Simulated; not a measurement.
# AlN (P6_3mc): Mg_Al, q = −1, part 2 of 2

How does the lattice of AlN (P6_3mc) respond to Mg_Al at charge −1, and which states lie at the filling edge? The model is a cell of 72 host atoms with 1 Al taken out and 1 Mg put in.

Plane-wave PAW DFT, r2SCAN and HSE06; relaxation and single points of a defect supercell at fixed charge in a uniform background.

So far: The structure; Relaxation, r2SCAN.

### Step 3. Relaxing the atoms, HSE06

Level of this step: plane-wave PAW DFT, HSE06; relaxation of all atoms of a supercell at fixed charge in a uniform background; PAW set soft_1.

A change of functional changes the forces, most of all where a carrier localises, so the structure is relaxed again under HSE06.

Contents of qm1.hrelax/input.yaml:

```yaml
crystal:
  checkpoint: "../qm1.relax.run"
  host: checkpoint
total_charge: -1
basis:
  ecutwfc: 420
  xc_grid: 2
hamiltonian:
  xc: hse06
  pseudopotentials: { kind: paw, paw: { folder: soft_1 } }
kpoints:
  mp_grid: { grid: [1, 1, 1], shift: [0.25, 0.25, 0.25] }
scf:
  occupations: { method: fixed }
  max_iter: 80
output:
  forces: true
  charged_corrections:
    epsilon: [4.49, 4.49, 4.72]
    static_epsilon: [8.15, 8.15, 9.65]
    defect_position: [0.444444, 0.555556, 0.499602]
relax:
  f_tol: 0.03
  max_steps: 40
  escape_saddle: false
checkpoint:
  write: "../qm1.hrelax.run"
  compress: false
  write_wavefunctions: true
  write_every: 100000
```

On the command line:

```console
$ dft run input.yaml --threads 8 --pin off --max-ram 18841MiB --backend cpu --events-out ev --progress --plain --runs-dir out
```

Numbers of over 12 decimals in the logs are rounded to 6 here.

Log:

```text
[...]
Warning: kpoints.mp_grid.shift: disabling space-group detection — at a shift other than 0 and half a step a hybrid functional's run that is held to the crystal's symmetry can end above its lowest state, and by default nothing tells of it, so the full k-mesh [...]
crystal.checkpoint: the structure is that of <dir>, a `relax` run, at its step 5: its result, under r2scan at a charge of -1 e; 72 atoms read, 0 with a starting moment; this deck's functional is hse06; no density is read with it (checkpoint.read); [...]
exact exchange: scf.exx.singularity resolves to wigner_seitz, which cuts the screened interaction at the faces of the exchange supercell's Wigner-Seitz cell, so that each pair interacts once, at the shortest of its separations (the periodic images that this [...]
[...]
davidson cushion auto → on  (no smearing: the cushion is to keep the highest requested band from converging to the state above it; pin scf.eigensolver.cushion to override)
Crystal: 72 atoms, lattice volume = 748.907 Å³
Basis set: ecut = 420 eV, 14685 PW (Γ), exchange–correlation on 128×128×144 points (8 copies of the dense FFT grid, shifted against one another)
Bands: 220, of which v1, the nominal top of the filled ones, is band 148 counted from 1 (147 counted from 0)
Symmetry: 1 space group operations
k-points: 1
[...]
SCF iter   1: F=—  HF=-34699.132954 eV  |F-HF|=—  |Δ(HF+E_count)|=         —  Δρ=1.35e-1  dr2=1.69e2  ethr=1.00e-1  ⟨swp⟩=5.0  Hψ=839  notcnv=0
[...]
SCF iter  12: F=-34649.512026 eV  HF=-34649.512026 eV  |F-HF|=8.00e-10  |Δ(HF+E_count)|=   2.68e-8  Δρ=1.47e-6  dr2=1.19e-8  ethr=4.42e-11  ⟨swp⟩=4.0  Hψ=560  notcnv=0
SCF 1 converged in 12 iterations: F = -34649.512026 eV  dr2 = 1.19e-8
[...]
Exchange kernel: α = 0.2500, screened, ω = 0.2079 Å⁻¹, Wigner–Seitz truncation, v(0) = 858.6100 eV·Å³, q-mesh 1×1×1, nearest image of the exchange supercell L = 9.32 Å, pair-density grid 45×45×48, without the augmentation charges, whose exchange is taken in [...]
Frozen-core exchange: fock
[...]
SCF iter   7: F=-34666.482773 eV  HF=-34666.482776 eV  |F-HF|=3.42e-6  |Δ(HF+E_count)|=   2.93e-5  Δρ=2.05e-5  dr2=6.57e-6  ethr=2.73e-8  ⟨swp⟩=4.0  Hψ=647  notcnv=0
SCF 2 stopped early in 7 iterations: F = -34666.482773 eV  dr2 = 6.57e-6
  Residual-converged pass: ⟨swp⟩=3.0  Hψ=560  notcnv=0  max |occ|·‖R‖ = 3.9e-6 eV (tolerance 6.7e-6 eV)  dr2=6.67e-6  dr2_onsite=7.85e-7  max |Δocc| = 0.0e0
hybrid outer 1: dexx = +1.015e-1 eV, tail = 6.24e-5 eV
SCF iter   1: F=—  HF=-34666.482175 eV  |F-HF|=—  |Δ(HF+E_count)|=         —  Δρ=1.46e-5  dr2=9.97e-7  ethr=1.05e-7  ⟨swp⟩=6.0  Hψ=532  notcnv=0
[...]
SCF iter   3: F=-34666.482175 eV  HF=-34666.482175 eV  |F-HF|=1.91e-8  |Δ(HF+E_count)|=   3.14e-8  Δρ=3.07e-6  dr2=2.13e-8  ethr=5.74e-11  ⟨swp⟩=4.0  Hψ=581  notcnv=0
SCF 3 converged in 3 iterations: F = -34666.482175 eV  dr2 = 2.13e-8
[...]
hybrid outer 2: dexx = +4.257e-7 eV, tail = 5.34e-8 eV, Δε = 1.41e-3 eV (about 5.39e-5 eV left of the loop's levels), ΔF = 1.26e-3 eV/Å (tail 1.50e-4)
relax step   1: F+E_penalty+E_count = -34666.48217523 eV  Δ(F+E_penalty+E_count) = +0.000e0 eV  max|allowed force component| = 1.357e-2 eV/Å  Δτ_max = 0.0000 Å  (22 SCF iters, accepted)
hybrid SCF converged: 2 outer / 10 inner (+12 warm-up), last move |dexx| = 4.26e-7 eV, tail = 5.34e-8 eV
Stability not checked: this state was not tested for a lower state beside it, because the functional holds exact exchange (a hybrid, or Hartree-Fock), whose exchange loop this test does not read (fock_operator; see scf.lower_state_search)
Free energy (F): -34666.482175 eV
[...]
Internal energy: -34666.482175 eV  (E = F + TS)
E sigma→0 (E₀):  -34666.482175 eV
Fermi energy:    6.270482 eV
[...]
--- Forces (eV/Å), atoms counted from 1 ---
  atom   1  Al    -0.00368694     0.00541409    -0.00284890
  atom   2  Al     0.00137230    -0.00144822    -0.00528443
  [... 6 atoms left out ...]
  atom   9  Al    -0.00122891    -0.00465371    -0.01094869
  [... 1 atom left out ...]
  atom  11  N      0.00112185     0.00108084    -0.00276849
  [... 1 atom left out ...]
  atom  13  Al    -0.00008737     0.00348775     0.00246186
  [... 19 atoms left out ...]
  atom  33  Al    -0.00127963    -0.00410109    -0.00066115
  atom  34  Mg     0.00106369    -0.00443486     0.01356294
  atom  35  N     -0.00496199     0.00380370    -0.00884844
  [... 1 atom left out ...]
  atom  37  Al    -0.00427005     0.00163177    -0.00232877
  [... 2 atoms left out ...]
  atom  40  N      0.00495905    -0.00607234     0.01173941
  atom  41  Al     0.00181734     0.00225461    -0.00560985
  [... 1 atom left out ...]
  atom  43  N      0.00045696     0.00161504    -0.00523668
  [... 29 atoms left out ...]
  max |Σ_I F_I| component: 1.99e-4 eV/Å
[...]
--- Band table (eV) ---
[...]
guard bands above this table: 20 of the run's 220 bands. The solve was not asked for them (output.publish_guard_bands: true or output.eigenvalues: true publishes all)
--- Relaxed structure (1 steps of the walk, 1 accepted, 0 SCFs on fresh bases) ---
  F+E_penalty+E_count = -34666.48217523 eV   max|allowed force component| = 1.357e-2 eV/Å
  atoms:
    - { symbol: Al, position: [0.222278, 0.111400, 0.249944] }
    - { symbol: Al, position: [0.110397, 0.223353, 0.498941] }
    [... 6 atoms left out ...]
    - { symbol: Al, position: [0.220712, 0.443837, 0.250324] }
    [... 1 atom left out ...]
    - { symbol: N, position: [0.207193, 0.437239, 0.436060] }
    [... 1 atom left out ...]
    - { symbol: Al, position: [0.223256, 0.445104, 0.750816] }
    [... 19 atoms left out ...]
    - { symbol: Al, position: [0.556210, 0.443801, 0.250260] }
    - { symbol: Mg, position: [0.444308, 0.555715, 0.498364] }
    - { symbol: N, position: [0.562510, 0.437448, 0.436061] }
    [... 1 atom left out ...]
    - { symbol: Al, position: [0.554888, 0.445089, 0.750810] }
    [... 2 atoms left out ...]
    - { symbol: N, position: [0.444485, 0.555506, 0.703471] }
    - { symbol: Al, position: [0.556159, 0.779295, 0.250261] }
    [... 1 atom left out ...]
    - { symbol: N, position: [0.562716, 0.792757, 0.436018] }
    [... 29 atoms left out ...]
```

Run time: 93 s. Hardware: 8 threads of Arm Neoverse V1, shared host; peak memory 2.1 GiB.

No atom moved by 0.005 Å in the relaxation.

The largest force component ends at 0.0136 eV/Å, within the tolerance of 0.03 eV/Å.

### Step 4. Levels and charges at this geometry

Exact exchange opens the gap and lessens the self-interaction that spreads bound carriers; this run is a single point that starts from the saved hybrid relaxation. This run also reports how far each state near the gap is spread.

Contents of qm1.hyb/input.yaml:

```yaml
crystal:
  checkpoint: "../qm1.hrelax.run"
  host: checkpoint
total_charge: -1
basis:
  ecutwfc: 420
  xc_grid: 2
hamiltonian:
  xc: hse06
  pseudopotentials: { kind: paw, paw: { folder: soft_1 } }
kpoints:
  mp_grid: { grid: [1, 1, 1], shift: [0.25, 0.25, 0.25] }
scf:
  occupations: { method: fixed }
  max_iter: 80
output:
  forces: true
  charged_corrections:
    epsilon: [4.49, 4.49, 4.72]
    static_epsilon: [8.15, 8.15, 9.65]
    defect_position: [0.444444, 0.555556, 0.499602]
  eigenvalues: true
  eigenstates: { localisation: true }
  populations: true
checkpoint:
  read: "../qm1.hrelax.run"
  write: "../qm1.hyb.run"
  compress: false
  write_wavefunctions: false
  write_every: 100000
```

Log:

```text
[...]
Crystal: 72 atoms, lattice volume = 748.907 Å³
Basis set: ecut = 420 eV, 14685 PW (Γ), exchange–correlation on 128×128×144 points (8 copies of the dense FFT grid, shifted against one another)
Bands: 220, of which v1, the nominal top of the filled ones, is band 148 counted from 1 (147 counted from 0)
Symmetry: 1 space group operations
k-points: 1
[...]
Stability of the state it starts from, as read at its close in the unpolarized treatment: not read, because the functional holds exact exchange (a hybrid, or Hartree-Fock), whose exchange loop this test does not read (fock_operator)
[...]
Frozen-core exchange: fock
[...]
SCF iter   2: F=-34666.482175 eV  HF=-34666.482175 eV  |F-HF|=5.86e-9  |Δ(HF+E_count)|=   1.51e-8  Δρ=1.61e-6  dr2=4.49e-9  ethr=9.17e-12 (applied; sched 5.79e-12)  ⟨swp⟩=3.0  Hψ=588  notcnv=0
SCF 1 converged in 2 iterations: F = -34666.482175 eV  dr2 = 4.49e-9
[...]
atom  37  Al    -0.00426408     0.00162128    -0.00235214
  [... 2 atoms left out ...]
  atom  40  N      0.00496255    -0.00608639     0.01175423
  atom  41  Al     0.00183462     0.00226842    -0.00557528
  [... 1 atom left out ...]
  atom  43  N      0.00048279     0.00161222    -0.00524553
  [... 29 atoms left out ...]
  max |Σ_I F_I| component: 1.04e-4 eV/Å
[...]
F Makov-Payne    = n/a  (the rows are of the electrons' constant alone; dft place-levels tells what screens the charge)
[...]
--- Band table (eV) ---
[...]
--- Löwdin populations: 72 sites ---
  site symbol       q [e]
     0     Al      1.8962
     1     Al      1.9139
  [... 6 atoms left out ...]
     8     Al      1.9207
  [... 1 atom left out ...]
    10      N      6.2007
  [... 1 atom left out ...]
    12     Al      1.9191
  [... 19 atoms left out ...]
    32     Al      1.9203
    33     Mg      8.3630
    34      N      6.1994
  [... 1 atom left out ...]
    36     Al      1.9190
  [... 2 atoms left out ...]
    39      N      6.1879
    40     Al      1.9206
  [... 1 atom left out ...]
    42      N      6.2008
  [... 29 atoms left out ...]
  spilling = 0.008407 (of n_electrons = 296.000000)
[key lines of the parts left out:]
Free energy (F): -34666.482175 eV
Fermi energy:    6.270476 eV
```

The job ended after 64 s (8 threads; peak memory 2.1 GiB; 8 min of CPU time).

In the SCF lines HF is the Harris–Foulkes energy and dr2 the Hartree energy of the density residual, in eV; the loop may stop once dr2 is under the threshold and the program's other checks hold. Hψ counts applications of the Hamiltonian.

Under HSE06 at one point at (¼, ¼, ¼) the largest force component on this structure is 0.01 eV/Å.

From eigenstates.tsv, first k-point; energies on the run's zero. The participation number counts the atoms that a state is spread over, of 72; bands count from 0.

| spin | band | energy (eV) | occupation | participation | largest share on | share |
| --- | --- | --- | --- | --- | --- | --- |
| both | 142 | 5.798 | 2.00 | 28.7 | N36 | 0.09 |
| both | 143 | 5.814 | 2.00 | 31.4 | N43 | 0.10 |
| both | 144 | 5.848 | 2.00 | 38.7 | N43 | 0.05 |
| both | 145 | 5.989 | 2.00 | 28.3 | N11 | 0.12 |
| both | 146 | 6.231 | 2.00 | 10.3 | N35 | 0.20 |
| both | 147 | 6.271 | 2.00 | 10.1 | N40 | 0.26 |
| both | 148 | 12.881 | 0.00 | 67.6 | Al22 | 0.02 |
| both | 149 | 12.918 | 0.00 | 67.7 | Al46 | 0.02 |
| both | 150 | 13.135 | 0.00 | 68.0 | N71 | 0.02 |
| both | 151 | 13.147 | 0.00 | 65.6 | Al22 | 0.03 |
| both | 152 | 13.214 | 0.00 | 62.7 | Al29 | 0.03 |

Under HSE06 at one point at (¼, ¼, ¼), the highest filled state is spread over 10 of 72 atoms, and the lowest empty one, 6.61 eV above it, is spread over 68 of 72 atoms.

Löwdin populations of the atoms near the centre, and their excess over far atoms of the same element, which can also hold differences between inequivalent host sites (the log counts sites from 0):

| atom | distance from the centre (Å) | electrons | excess |
| --- | --- | --- | --- |
| Mg34 | 0.01 | 8.363 | - |
| N35 | 2.01 | 6.199 | 0.144 |
| N43 | 2.02 | 6.201 | 0.145 |
| N11 | 2.02 | 6.201 | 0.145 |
| N40 | 2.03 | 6.188 | 0.132 |
| Al33 | 3.07 | 1.920 | 0.026 |
| Al9 | 3.07 | 1.921 | 0.027 |
| Al41 | 3.07 | 1.921 | 0.026 |

### Step 5. Summary of results

* charge: −1
* total moment: none, the run has no spin polarisation
* energy gained in the first finished relaxation of this state as set up: 2.69 eV, from the randomly displaced start
* largest displacement from the ideal sites (r2SCAN): 0.13 Å
* neighbours of Mg34 (r2SCAN): N 2.01, N 2.01, N 2.01, N 2.04, Al 3.06, Al 3.06, Al 3.06, N 3.07, Al 3.08, Al 3.08, Al 3.08, Al 3.10, Al 3.10, Al 3.10 Å
* move of Mg34 off its site: 0.01 Å
* highest filled state at the first k-point: spread over 10 of 72 atoms
* lowest empty state at the first k-point: 6.61 eV above it, spread over 68 of 72 atoms

What this shows: At charge −1 the cell relaxes by 2.69 eV from its start (a figure that depends in part on that start) in its first finished relaxation; after the last one (r2SCAN) atoms stand up to 0.13 Å from the ideal sites; at the first k-point the highest filled state is spread over 10 of 72 atoms and the lowest empty one lies 6.61 eV above it. The energy fell by 2.690 eV from the randomly displaced start; against the sites as typed, N40 ends farthest off, by 0.13 Å. The forces under HSE06 were under the tolerance (0.03 eV/Å) from the start, so no atom moved. Limits: one k-point off the zone centre stands for the whole zone.

[Logs are printed without paths, hosts, clocks, repeated set-up lines and the standing remarks that a program may print on its own settings, such as how far it seeks lower states.]

[Hosts, paths, dates, database ids (printed as entryN), source tags and the programs' standing remarks are cut or masked in the printed files.]

[A defect's name tells the site on which it was built; relaxed atoms can leave that site.]

[For some hosts the program warned that the k-mesh of the response run may be too coarse for force constants and the static dielectric constant; such warnings are not shown here.]
